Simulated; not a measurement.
## ThSO (P4/nmm): C_O, q = 0

How does the lattice of ThSO (P4/nmm) respond to C_O at charge 0, and which states lie at the filling edge? The model is a cell of 48 host atoms with 1 O taken out and 1 C put in.

Method: plane-wave PAW DFT, r2SCAN; relaxation and single points of a defect supercell.

## Step 1: Set-up

The cell holds 48 atoms: 16 Th, 16 S, 15 O and 1 C. Its edges and angles: a = 7.954 Å, b = 7.954 Å, c = 13.544 Å, α = 90.0°, β = 90.0°, γ = 90.0°. It derives from ThSO (space group P4/nmm). Nearest the centre at fractional (0.500, 0.500, 0.500): C47 at 0.00 Å, Th44 at 2.40 Å, Th32 at 2.40 Å, Th13 at 2.40 Å, Th37 at 2.40 Å, O24 at 2.81 Å, O48 at 2.81 Å, O12 at 2.81 Å.

Structure file:

```xyz
48
Lattice="7.9538 0.0000 0.0000 0.0000 7.9538 0.0000 0.0000 0.0000 13.5444" Properties=species:S:1:pos:R:3 pbc="T T T"
Th    1.9884    0.0000    5.4214
Th    0.0000    1.9884    1.3509
S     0.0000    1.9884    4.3296
S     1.9884    0.0000    2.4426
O     0.0000    0.0000    0.0000
O     1.9884    1.9884    0.0000
Th    1.9884    0.0000   12.1936
Th    0.0000    1.9884    8.1231
S     0.0000    1.9884   11.1019
S     1.9884    0.0000    9.2148
O     0.0000    0.0000    6.7722
O     1.9884    1.9884    6.7722
Th    1.9884    3.9769    5.4214
Th    0.0000    5.9653    1.3509
S     0.0000    5.9653    4.3296
S     1.9884    3.9769    2.4426
O     0.0000    3.9769    0.0000
O     1.9884    5.9653    0.0000
Th    1.9884    3.9769   12.1936
Th    0.0000    5.9653    8.1231
S     0.0000    5.9653   11.1019
S     1.9884    3.9769    9.2148
O     0.0000    3.9769    6.7722
O     1.9884    5.9653    6.7722
Th    5.9653    0.0000    5.4214
Th    3.9769    1.9884    1.3509
S     3.9769    1.9884    4.3296
S     5.9653    0.0000    2.4426
O     3.9769    0.0000    0.0000
O     5.9653    1.9884    0.0000
Th    5.9653    0.0000   12.1936
Th    3.9769    1.9884    8.1231
S     3.9769    1.9884   11.1019
S     5.9653    0.0000    9.2148
O     3.9769    0.0000    6.7722
O     5.9653    1.9884    6.7722
Th    5.9653    3.9769    5.4214
Th    3.9769    5.9653    1.3509
S     3.9769    5.9653    4.3296
S     5.9653    3.9769    2.4426
O     3.9769    3.9769    0.0000
O     5.9653    5.9653    0.0000
Th    5.9653    3.9769   12.1936
Th    3.9769    5.9653    8.1231
S     3.9769    5.9653   11.1019
S     5.9653    3.9769    9.2148
C     3.9769    3.9769    6.7722
O     5.9653    5.9653    6.7722
```

The host's dielectric constants go in as inputs: (7.75, 7.75, 7.21) for the electrons alone, (26.59, 26.59, 20.78) with the ions, from a response run on this crystal (DFPT, PBEsol) at that run's own cell.

The cell's shortest repeat is 8.0 Å.

## Step 2: Relaxation, r2SCAN

Each atom starts 0.05 Å or so off its site in a random direction: a symmetric start keeps its symmetry, and would miss off-centre moves and Jahn–Teller distortions. Forces are taken at the zone centre alone.

A first try with fixed occupations did not converge (80 cycles in all, 54 s). This run has a Fermi–Dirac width of 0.01 eV.

File q0.relax_smeared/input.yaml:

```yaml
crystal:
  lattice:
    - [3.97688746, 0.0, 0.0]
    - [0.0, 3.97688746, 0.0]
    - [0.0, 0.0, 6.77222474]
  atoms:
    - { symbol: Th, position: [0.5, 0.0, 0.80053] }
    - { symbol: Th, position: [0.0, 0.5, 0.19947] }
    - { symbol: S, position: [0.0, 0.5, 0.63932213] }
    - { symbol: S, position: [0.5, 0.0, 0.36067787] }
    - { symbol: O, position: [0.0, 0.0, 0.0] }
    - { symbol: O, position: [0.5, 0.5, 0.0] }
  supercell: [2, 2, 2]
  defects: [{ substitution: { at: 46, symbol: C } }]
basis:
  ecutwfc: 500
  xc_grid: 2
hamiltonian:
  xc: r2scan
kpoints:
  mp_grid: { grid: [1, 1, 1] }
scf:
  occupations: { method: fermi_dirac, width: 0.01 }
  max_iter: 80
output:
  forces: true
  charged_corrections:
    epsilon: [7.75, 7.75, 7.21]
    static_epsilon: [26.59, 26.59, 20.78]
relax:
  f_tol: 0.02
  max_steps: 80
  random_displacement: { amplitude: 0.05, seed: 7189 }
checkpoint:
  write: "../q0.relax_smeared.run"
  compress: false
  write_wavefunctions: true
  write_every: 100000
```

Started as:

```bash
$ dft run input.yaml --threads 4 --pin off --max-ram 7536MiB --backend cpu --events-out ev --progress --plain --runs-dir out
```

Numbers of over 12 decimals in the logs are rounded to 6 here.

The log of the run:

```text
[... repeated set-up lines and file paths are left out, and long positions are rounded to six places ...]
Engine: dft, aarch64-unknown-linux-gnu
Pseudopotentials: kind: paw
Pseudopotential: Th, paw, valence charge 12, recommended cutoff 500 eV (meta_gga), Th.paw
Pseudopotential: S, paw, valence charge 6, recommended cutoff 500 eV (meta_gga), S.paw
Pseudopotential: O, paw, valence charge 6, recommended cutoff 500 eV (meta_gga), O.paw
Pseudopotential: C, paw, valence charge 4, recommended cutoff 500 eV (meta_gga), C.paw
Functional definition: r2SCAN
  parameter k0 = 0.174
  parameter k1 = 0.065
  parameter a1 = 4.9479
  exchange = r2scan_x(k0 = k0, k1 = k1, a1 = a1)
  correlation = r2scan_c
Crystal: 48 atoms, lattice volume = 856.856 Å³
Basis set: ecut = 500 eV, 21777 PW (Γ), exchange–correlation on 120×120×200 points (8 copies of the dense FFT grid, shifted against one another)
Bands: 239, of which v1, the nominal top of the filled ones, is band 191 counted from 1 (190 counted from 0)
Symmetry: 1 space group operations
k-points: 1
Non-local potential: Th, projectors of the file, l = 0: 3, l = 1: 2, l = 2: 2, l = 3: 3
Non-local potential: S, projectors of the file, l = 0: 2, l = 1: 2, l = 2: 2
Non-local potential: O, projectors of the file, l = 0: 2, l = 1: 2, l = 2: 1
Non-local potential: C, projectors of the file, l = 0: 2, l = 1: 2, l = 2: 1
PAW form: soft (Blöchl's): semilocal exchange-correlation on the pseudo side does not see the compensation charge
PAW frozen core: Th, regenerated for the run's functional (the file was generated under x = pbe(κ = 0.804, μ = 0.219515), c = pbe(β = 0.066725))
PAW frozen core: S, regenerated for the run's functional (the file was generated under x = pbe(κ = 0.804, μ = 0.219515), c = pbe(β = 0.066725))
PAW frozen core: O, regenerated for the run's functional (the file was generated under x = pbe(κ = 0.804, μ = 0.219515), c = pbe(β = 0.066725))
PAW frozen core: C, regenerated for the run's functional (the file was generated under x = pbe(κ = 0.804, μ = 0.219515), c = pbe(β = 0.066725))
PAW one-centre angular grid: Th, 974 points (default); XC on 160 Gauss nodes
PAW one-centre angular grid: S, 302 points (default); XC on 160 Gauss nodes
PAW one-centre angular grid: O, 302 points (default); XC on 160 Gauss nodes
PAW one-centre angular grid: C, 302 points (default); XC on 239 of its mesh's 2573 points in the sphere
Initial density: superposition of atomic densities (neutral atoms: chi_scale 0, normalization atom), corrected by the library's trained network
Initial wavefunctions: pseudopotential atomic-orbital guess
Functional: x = r2scan, c = r2scan; τ floored in thin density (d = 2e-4 eV/Å³)
SCF iter   1: F=—  HF=-235295.312327 eV  |F-HF|=—  |Δ(HF+E_count)|=         —  Δρ=1.65e-2  dr2=3.29e0  dr2_τ=1.60e0  ethr=1.77e-3  ⟨swp⟩=7.0  Hψ=1013  notcnv=0  defer=34
preconditioner: auto → Resta (q_TF=auto, 2.385 Å⁻¹)  ε∞=4.5  [insulator: Δε(μ)=0.054 eV  Ē_g=12.737 eV  σ=0.010 eV  W_gap=0.88  n_scr=182 (ndim 8)  ℏωp=23.7 eV  f_vac=0.000  D(μ)=23.56/eV (n_scr^D=148)  ε∞_Penn≈4.5]
SCF iter   2: F=—  HF=-235296.412147 eV  |F-HF|=—  |Δ(HF+E_count)|=    1.10e0  Δρ=9.91e-3  dr2=8.69e-1  dr2_τ=1.21e-1  ethr=8.61e-4  ⟨swp⟩=3.0  Hψ=445  notcnv=0  defer=43
SCF iter   3: F=—  HF=-235296.375608 eV  |F-HF|=—  |Δ(HF+E_count)|=   3.65e-2  Δρ=4.17e-3  dr2=1.20e-1  dr2_τ=1.01e-2  ethr=2.28e-4  ⟨swp⟩=2.0  Hψ=297  notcnv=0  defer=43
SCF iter   4: F=—  HF=-235296.378782 eV  |F-HF|=—  |Δ(HF+E_count)|=   3.17e-3  Δρ=1.92e-3  dr2=2.92e-2  dr2_τ=1.61e-3  ethr=3.15e-5  ⟨swp⟩=4.0  Hψ=459  notcnv=0  defer=43
SCF iter   5: F=—  HF=-235296.380513 eV  |F-HF|=—  |Δ(HF+E_count)|=   1.73e-3  Δρ=7.42e-4  dr2=5.15e-3  dr2_τ=3.40e-4  ethr=7.65e-6  ⟨swp⟩=3.0  Hψ=301  notcnv=0  defer=43
SCF iter   6: F=—  HF=-235296.380320 eV  |F-HF|=—  |Δ(HF+E_count)|=   1.92e-4  Δρ=2.97e-4  dr2=9.18e-4  dr2_τ=4.12e-5  ethr=1.35e-6  ⟨swp⟩=2.0  Hψ=293  notcnv=0  defer=43
SCF iter   7: F=—  HF=-235296.380391 eV  |F-HF|=—  |Δ(HF+E_count)|=   7.06e-5  Δρ=1.76e-4  dr2=4.69e-4  dr2_τ=1.60e-5  ethr=2.40e-7  ⟨swp⟩=2.0  Hψ=293  notcnv=0  defer=43
SCF iter   8: F=—  HF=-235296.380385 eV  |F-HF|=—  |Δ(HF+E_count)|=   5.85e-6  Δρ=7.10e-5  dr2=1.17e-4  dr2_τ=2.09e-6  ethr=1.23e-7  ⟨swp⟩=2.0  Hψ=199  notcnv=0  defer=43
SCF iter   9: F=—  HF=-235296.380379 eV  |F-HF|=—  |Δ(HF+E_count)|=   5.90e-6  Δρ=3.91e-5  dr2=3.38e-5  dr2_τ=5.78e-7  ethr=3.07e-8  ⟨swp⟩=2.0  Hψ=209  notcnv=0  defer=43
SCF iter  10: F=—  HF=-235296.380377 eV  |F-HF|=—  |Δ(HF+E_count)|=   2.30e-6  Δρ=2.36e-5  dr2=1.04e-5  dr2_τ=2.17e-7  ethr=2.62e-9  ⟨swp⟩=4.0  Hψ=756  notcnv=0
SCF iter  11: F=-235296.380373 eV  HF=-235296.380376 eV  |F-HF|=3.76e-6  |Δ(HF+E_count)|=   3.80e-7  Δρ=1.91e-5  dr2=5.26e-6  dr2_τ=1.19e-7  ethr=2.62e-9  ⟨swp⟩=4.0  Hψ=599  notcnv=0
SCF 1 converged in 11 iterations: F = -235296.380373 eV  dr2 = 5.26e-6
  greatest PAW one-centre occupation: 0.974 electrons in one spin orbital (limit 2), on the Th atom at site 19 (counted from 0), in its partial waves of l = 0
relax step   1: F+E_penalty+E_count = -235296.38037259 eV  Δ(F+E_penalty+E_count) = +0.000e0 eV  max|allowed force component| = 9.094e-1 eV/Å  Δτ_max = 0.0000 Å  (11 SCF iters, dr2 threshold 1.00e-5 eV, accepted)
[... the SCF cycles and remarks between the steps are left out from here to the last step ...]
relax step   2: F+E_penalty+E_count = -235295.82217602 eV  Δ(F+E_penalty+E_count) = +5.582e-1 eV  max|allowed force component| = 1.699e0 eV/Å  Δτ_max = 0.1969 Å  (8 SCF iters, dr2 threshold 5.17e-5 eV, rejected (line search))
relax step   3: F+E_penalty+E_count = -235297.07480155 eV  Δ(F+E_penalty+E_count) = -6.944e-1 eV  max|allowed force component| = 3.434e-1 eV/Å  Δτ_max = 0.0984 Å  (10 SCF iters, accepted)
relax step   4: F+E_penalty+E_count = -235297.13877107 eV  Δ(F+E_penalty+E_count) = -6.397e-2 eV  max|allowed force component| = 3.055e-1 eV/Å  Δτ_max = 0.0762 Å  (7 SCF iters, dr2 threshold 7.37e-6 eV, accepted)
relax step   5: F+E_penalty+E_count = -235297.17117765 eV  Δ(F+E_penalty+E_count) = -3.241e-2 eV  max|allowed force component| = 1.902e-1 eV/Å  Δτ_max = 0.0235 Å  (6 SCF iters, dr2 threshold 1.33e-5 eV, accepted)
relax step   6: F+E_penalty+E_count = -235297.23610304 eV  Δ(F+E_penalty+E_count) = -6.493e-2 eV  max|allowed force component| = 3.214e-1 eV/Å  Δτ_max = 0.1013 Å  (6 SCF iters, dr2 threshold 1.40e-5 eV, accepted)
relax step   7: F+E_penalty+E_count = -235297.45175815 eV  Δ(F+E_penalty+E_count) = -2.157e-1 eV  max|allowed force component| = 7.826e-1 eV/Å  Δτ_max = 0.1961 Å  (6 SCF iters, dr2 threshold 4.00e-5 eV, accepted)
relax step   8: F+E_penalty+E_count = -235297.74838773 eV  Δ(F+E_penalty+E_count) = -2.966e-1 eV  max|allowed force component| = 5.637e-1 eV/Å  Δτ_max = 0.1947 Å  (6 SCF iters, dr2 threshold 1.00e-4 eV, accepted)
relax step   9: F+E_penalty+E_count = -235297.72704209 eV  Δ(F+E_penalty+E_count) = +2.135e-2 eV  max|allowed force component| = 1.623e0 eV/Å  Δτ_max = 0.1165 Å  (6 SCF iters, dr2 threshold 1.00e-4 eV, rejected (line search))
relax step  10: F+E_penalty+E_count = -235297.88409196 eV  Δ(F+E_penalty+E_count) = -1.357e-1 eV  max|allowed force component| = 2.453e-1 eV/Å  Δτ_max = 0.0568 Å  (8 SCF iters, accepted)
relax step  11: F+E_penalty+E_count = -235297.91251186 eV  Δ(F+E_penalty+E_count) = -2.842e-2 eV  max|allowed force component| = 2.868e-1 eV/Å  Δτ_max = 0.1000 Å  (6 SCF iters, dr2 threshold 1.14e-5 eV, accepted)
relax step  12: F+E_penalty+E_count = -235297.92573374 eV  Δ(F+E_penalty+E_count) = -1.322e-2 eV  max|allowed force component| = 2.275e-1 eV/Å  Δτ_max = 0.0517 Å  (5 SCF iters, dr2 threshold 1.56e-5 eV, accepted)
relax step  13: F+E_penalty+E_count = -235297.93227448 eV  Δ(F+E_penalty+E_count) = -6.541e-3 eV  max|allowed force component| = 1.630e-1 eV/Å  Δτ_max = 0.0375 Å  (4 SCF iters, dr2 threshold 3.25e-5 eV, accepted)
relax step  14: F+E_penalty+E_count = -235297.92679093 eV  Δ(F+E_penalty+E_count) = +5.484e-3 eV  max|allowed force component| = 1.860e-1 eV/Å  Δτ_max = 0.0509 Å  (6 SCF iters, dr2 threshold 1.36e-5 eV, rejected (line search))
relax step  15: F+E_penalty+E_count = -235297.93575236 eV  Δ(F+E_penalty+E_count) = -3.478e-3 eV  max|allowed force component| = 3.588e-2 eV/Å  Δτ_max = 0.0217 Å  (7 SCF iters, accepted)
relax step  16: F+E_penalty+E_count = -235297.93606393 eV  Δ(F+E_penalty+E_count) = -3.116e-4 eV  max|allowed force component| = 2.858e-2 eV/Å  Δτ_max = 0.0172 Å  (7 SCF iters, accepted)
SCF iter   1: F=—  HF=-235297.936446 eV  |F-HF|=—  |Δ(HF+E_count)|=         —  Δρ=4.44e-4  dr2=1.86e-3  dr2_τ=3.32e-3  ethr=5.50e-6  ⟨swp⟩=6.0  Hψ=641  notcnv=0  defer=43
SCF iter   2: F=—  HF=-235297.936892 eV  |F-HF|=—  |Δ(HF+E_count)|=   4.46e-4  Δρ=2.23e-4  dr2=3.95e-4  dr2_τ=1.22e-5  ethr=4.88e-7  ⟨swp⟩=2.0  Hψ=458  notcnv=0  defer=43
SCF iter   3: F=—  HF=-235297.936825 eV  |F-HF|=—  |Δ(HF+E_count)|=   6.71e-5  Δρ=5.36e-5  dr2=2.13e-5  dr2_τ=2.62e-6  ethr=1.03e-7  ⟨swp⟩=2.0  Hψ=356  notcnv=0  defer=43
SCF iter   4: F=—  HF=-235297.936195 eV  |F-HF|=—  |Δ(HF+E_count)|=   6.30e-4  Δρ=1.98e-5  dr2=3.42e-6  dr2_τ=2.88e-7  ethr=5.57e-9  ⟨swp⟩=3.0  Hψ=357  notcnv=0  defer=43
SCF iter   5: F=—  HF=-235297.936196 eV  |F-HF|=—  |Δ(HF+E_count)|=   1.18e-6  Δρ=7.93e-6  dr2=4.87e-7  dr2_τ=6.12e-8  ethr=8.95e-10  ⟨swp⟩=2.0  Hψ=368  notcnv=0  defer=43
SCF iter   6: F=-235297.936196 eV  HF=-235297.936196 eV  |F-HF|=5.95e-8  |Δ(HF+E_count)|=   6.59e-8  Δρ=3.52e-6  dr2=8.73e-8  dr2_τ=1.35e-8  ethr=2.62e-11  ⟨swp⟩=5.0  Hψ=875  notcnv=0
SCF 17 converged in 6 iterations: F = -235297.936196 eV  dr2 = 8.73e-8
relax step  17: F+E_penalty+E_count = -235297.93619577 eV  Δ(F+E_penalty+E_count) = -1.318e-4 eV  max|allowed force component| = 1.210e-2 eV/Å  Δτ_max = 0.0087 Å  (6 SCF iters, accepted)
NSCF: frozen V_eff on 1 k-points
the band table was solved once a step of the walk had ended and its energy, with any forces and stress, was formed, with the checks that follow a solve (1240 applications of the Hamiltonian). They found nothing against the state; [...]
iter 1 solved again at ethr=2.28e-11 eV; its pass at ethr=3.10e-3 eV (dr2=8.72e-8 eV) is discarded
SCF iter   1: F=—  HF=-235297.936196 eV  |F-HF|=—  |Δ(HF+E_count)|=         —  Δρ=3.52e-6  dr2=8.73e-8  dr2_τ=1.35e-8  ethr=2.28e-11  ⟨swp⟩=1.0  Hψ=664  notcnv=0
SCF iter   2: F=-235297.936196 eV  HF=-235297.936196 eV  |F-HF|=1.22e-9  |Δ(HF+E_count)|=   1.16e-8  Δρ=1.01e-6  dr2=5.99e-9  dr2_τ=3.05e-9  ethr=2.28e-11  ⟨swp⟩=4.0  Hψ=697  notcnv=0
SCF 18 converged in 2 iterations: F = -235297.936196 eV  dr2 = 5.99e-9
NSCF: frozen V_eff on 1 k-points
the band table was solved once a step of the walk had ended and its energy, with any forces and stress, was formed, with the checks that follow a solve (964 applications of the Hamiltonian). They found nothing against the state; [...]
SCF converged after 2 iterations
Free energy (F): -235297.936196 eV
Harris-Foulkes:  -235297.936196 eV  (|F-HF|=1.22e-9)
Internal energy: -235297.936196 eV  (E = F + TS)
E sigma→0 (E₀):  -235297.936196 eV
Fermi energy:    13.106126 eV
--- Per-component energies (eV) ---
  E_band       = 202.311148
  E_kinetic    = 8127.880645
  E_local      = -13901.324542  (includes V_loc(G=0)·N_el)
  E_nonlocal   = 3681.358467
  E_hartree    = 4817.360845
  E_xc         = -8635.838952
  E_vxc        = -6350.406905  (∫ρ·V_xc dr)
  E_paw        = -205449.065392  (= ΣΔE_a)
  E_vpaw       = -1318.921854  (= ΣTr[D̂ρ^β])
  E_aug_tail   = 0.015414  (compensation charges beyond the density's cutoff)
  E_vtau       = 328.988299  (kinetic-family band-sum trace: ∫τ·v_τ [+ j·A + Jᵃ·Aᵃ] dr)
  E_ewald      = -23938.427312
  E_core_change = 0.104632  (= ΣΔE_core)
  E_smearing   = -0.000000  (= −TS)
  E_closure    = -0.000000  (closes the sum)
  Σ components = -235297.936196   (vs F -235297.936196, Δ=0.00e0)
--- Forces (eV/Å), atoms counted from 1 ---
  atom   1  Th    -0.00284028    -0.00086654     0.00793066
  atom   2  Th     0.00232327    -0.00130150    -0.00711046
  [... 9 atoms left out ...]
  atom  12  O     -0.00193231    -0.00032014    -0.00919322
  atom  13  Th     0.00220862     0.00092689     0.01103147
  [... 8 atoms left out ...]
  atom  22  S     -0.00974541    -0.00162687    -0.01188224
  [... 1 atom left out ...]
  atom  24  O     -0.00209285     0.00030609    -0.00913138
  [... 7 atoms left out ...]
  atom  32  Th     0.00280578     0.00972544     0.00846620
  [... 3 atoms left out ...]
  atom  36  O      0.00217701    -0.00363247    -0.00431328
  atom  37  Th    -0.00768878     0.00125649     0.01105720
  [... 6 atoms left out ...]
  atom  44  Th     0.00349145    -0.00973499     0.00891264
  [... 2 atoms left out ...]
  atom  47  C      0.00023752    -0.00059519    -0.00130168
  atom  48  O      0.00307144     0.00331238    -0.00339082
  max |Σ_I F_I| component: 1.16e-3 eV/Å
--- Band table (eV) ---
  k-point 0: bands = ["-27.5454", "-27.4918", "-27.4563", "-27.4559", [... 231 left out ...] "16.0767", "16.0800", "16.0832", "16.1088"]
--- Relaxed structure (17 steps of the walk, 14 accepted, 0 SCFs on fresh bases) ---
  F+E_penalty+E_count = -235297.93619577 eV   max|allowed force component| = 1.210e-2 eV/Å
  atoms:
    - { symbol: Th, position: [0.255398, 3.0391118165200834e-5, 0.397529] }
    - { symbol: Th, position: [-0.002695, 0.250680, 0.101213] }
    [... 9 atoms left out ...]
    - { symbol: O, position: [0.255748, 0.252969, 0.499760] }
    - { symbol: Th, position: [0.252553, 0.500025, 0.400218] }
    [... 8 atoms left out ...]
    - { symbol: S, position: [0.232239, 0.500068, 0.682166] }
    [... 1 atom left out ...]
    - { symbol: O, position: [0.255745, 0.747093, 0.499755] }
    [... 7 atoms left out ...]
    - { symbol: Th, position: [0.493208, 0.233964, 0.606374] }
    [... 3 atoms left out ...]
    - { symbol: O, position: [0.766675, 0.234445, 0.495378] }
    - { symbol: Th, position: [0.756511, 0.500021, 0.404206] }
    [... 6 atoms left out ...]
    - { symbol: Th, position: [0.493185, 0.766097, 0.606374] }
    [... 2 atoms left out ...]
    - { symbol: C, position: [0.558002, 0.500034, 0.541307] }
    - { symbol: O, position: [0.766669, 0.765612, 0.495361] }
```

It took 2.6 min on 4 threads of Arm Neoverse V1, shared host; peak memory 1.4 GiB; 10 min of CPU time.

The steps of the relaxation:

```csv
step,energy less that of the first step (eV),largest force component (eV/Å)
1,0.0000,0.9094
2,0.5582,1.6994
3,-0.6944,0.3434
4,-0.7584,0.3055
5,-0.7908,0.1902
6,-0.8557,0.3214
7,-1.0714,0.7826
8,-1.3680,0.5637
9,-1.3467,1.6225
10,-1.5037,0.2453
11,-1.5321,0.2868
12,-1.5454,0.2275
13,-1.5519,0.1630
14,-1.5464,0.1860
15,-1.5554,0.0359
16,-1.5557,0.0286
17,-1.5558,0.0121
```

Relaxation steps 2, 9, 14 were tried and not accepted.

The atoms that moved most (Å, from the sites as typed, ahead of the random displacement, the mean shift of all atoms taken out):

```csv
atom,dx,dy,dz,length
C47,0.462,0.000,0.550,0.718
S46,-0.267,0.000,-0.533,0.596
O48,0.133,0.124,-0.072,0.196
O36,0.133,-0.124,-0.072,0.196
Th44,-0.054,0.128,0.080,0.160
Th32,-0.054,-0.128,0.080,0.160
S21,-0.138,-0.078,-0.016,0.160
S9,-0.138,0.079,-0.016,0.160
```

The largest force component ends at 0.0121 eV/Å, within the tolerance of 0.02 eV/Å. The energy fell by 1.56 eV, counted from the randomly displaced start.

Neighbours of C47 at the end:

```csv
atom,distance (Å)
S46,1.854
Th44,2.350
Th32,2.350
Th37,2.437
O48,2.758
O36,2.758
Th13,3.091
O12,3.156
O24,3.156
```

Among the atoms that came to bonding distance: S46–C47 1.85 Å (from 3.15).

(Part 1 of 2 ends here.)

[Logs are printed without paths, hosts, clocks, repeated set-up lines and the standing remarks that a program may print on its own settings, such as how far it seeks lower states.]

[Hosts, paths, dates, database ids (printed as entryN), source tags and the programs' standing remarks are cut or masked in the printed files.]

[A defect's name tells the site on which it was built; relaxed atoms can leave that site.]

[For some hosts the program warned that the k-mesh of the response run may be too coarse for force constants and the static dielectric constant; such warnings are not shown here.]
